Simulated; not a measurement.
# Magnetic state of GdCu2Si2 from several starts

A self-consistent run ends on one state, which hangs on the start. Several orders of GdCu2Si2 are therefore started and their energies compared.

Method: PBE with U = 7.8 eV on Gd f; plane-wave spin-polarised DFT, collinear, default PAW files, self-consistent single point.

## Step 1: Set-up

Symmetry: I4/mmm, No. 139, tetragonal system. The conventional cell has a = 3.922 Å, b = 3.922 Å, c = 9.993 Å, α = 90.00°, β = 90.00°, γ = 90.00°. Gd has 10 Si at 3.07 to 3.68 Å and 8 Cu at 3.18 Å nearest. Nearest to Si lie 4 Cu at 2.29 Å and 5 Si at 2.64 to 3.64 Å and 5 Gd at 3.07 to 3.68 Å. Nearest to Cu lie 4 Si at 2.29 Å and 4 Cu at 2.77 Å and 4 Gd at 3.18 Å. Farther neighbours are not listed.

## Step 2: Start 1: ferro +

The first start has every moment pointing the same way.

Input file input.yaml:

```yaml
crystal:
  lattice:
    - [-1.961, 1.961, 4.9965]
    - [1.961, -1.961, 4.9965]
    - [1.961, 1.961, -4.9965]
  atoms:
    - { symbol: Gd, position: [0.0, 0.0, 0.0], spin: 7.0 }
    - { symbol: Si, position: [0.368, 0.368, 0.0] }
    - { symbol: Si, position: [0.632, 0.632, 0.0] }
    - { symbol: Cu, position: [0.75, 0.25, 0.5] }
    - { symbol: Cu, position: [0.25, 0.75, 0.5] }
magnetization:
  spin_polarized: true
kpoints:
  mp_grid: { grid: [14, 14, 14] }
hamiltonian:
  xc: pbe
  hubbard:
    sites: [{ species: Gd, l: f, u_eff: 7.8 }]
    projectors: ortho-atomic
scf:
  occupations: { method: fermi_dirac, width: 0.1 }
  lower_state_search: "off"
checkpoint:
  write: ground.run
  compress: false
  write_wavefunctions: false
  write_every: 100000
```

Run with:

```console
dft run input.yaml --threads 4 --pin off --max-ram 8192MiB --backend cpu --events-out ev --progress --plain --runs-dir out
```

Then come: order 2, typed as antiferro q=(0,0,1/2) +−; order 3, typed as antiferro q=(0,1/2,0) +−; run 4 (antiferro q=(1/2,1/2,1/2) +−); the states side by side. Settings of the main run: cutoff 420 eV, 14×14×14 k-mesh, Fermi-Dirac occupations, smearing width 0.1 eV, search for lower states off, start orbitals atoms, PAW set soft 2.

Before running: what should come out for the largest site moment in that state?

Of the runs that finished, the antiferromagnetic state from the start «antiferro q=(0,1/2,0) +−» lies lowest, with moments up to 7.09 μB, 0.60 meV a magnetic atom below the next, another antiferromagnetic state. The two lowest states lie so close that the mesh, the functional or spin–orbit coupling could swap them. The moments on Gd change by no more than 1 % between the orders, so they keep their size.

```
lowest state found                : antiferromagnetic (started as antiferro q=(0,1/2,0) +−)
largest site moment in that state : 7.09 μB
net moment a cell in that state   : 0 μB
next state                        : antiferromagnetic, 0.602 meV a magnetic atom higher
```

These are free energies at a smearing of 0.1 eV; extrapolated to zero width the step to the next state is 0.747 meV a magnetic atom.

Measured cost of this study's runs, whether or not they are used above (SCF, PBE+U, spin-polarised, GdCu2Si2, cutoff 420 eV), all on 4 threads of Intel Xeon Platinum 8259CL at 2.50GHz (Skylake/Cascade Lake), shared host:

| atoms | k-mesh | wall time |
| --- | --- | --- |
| 5 | 14×14×14 | 39 s |
| 10 | 14×14×7 | 1.8 min |
| 10 | 14×7×14 | 2.4 min |
| 10 | 7×14×14 | 70 s |

[Logs and program files are shortened in this print: banners, set-up blocks, solver, clock and traceback lines can be left out without a mark of their own.]

[Logs are printed without paths, hosts, clocks, repeated set-up lines and the standing remarks that a program may print on its own settings, such as how far it seeks lower states.]

[Hosts, paths, dates, database ids (printed as entryN), source tags and the programs' standing remarks are cut or masked in the printed files.]

[Where a cell is said to come from a database of computed structures, the database is the Materials Project.]
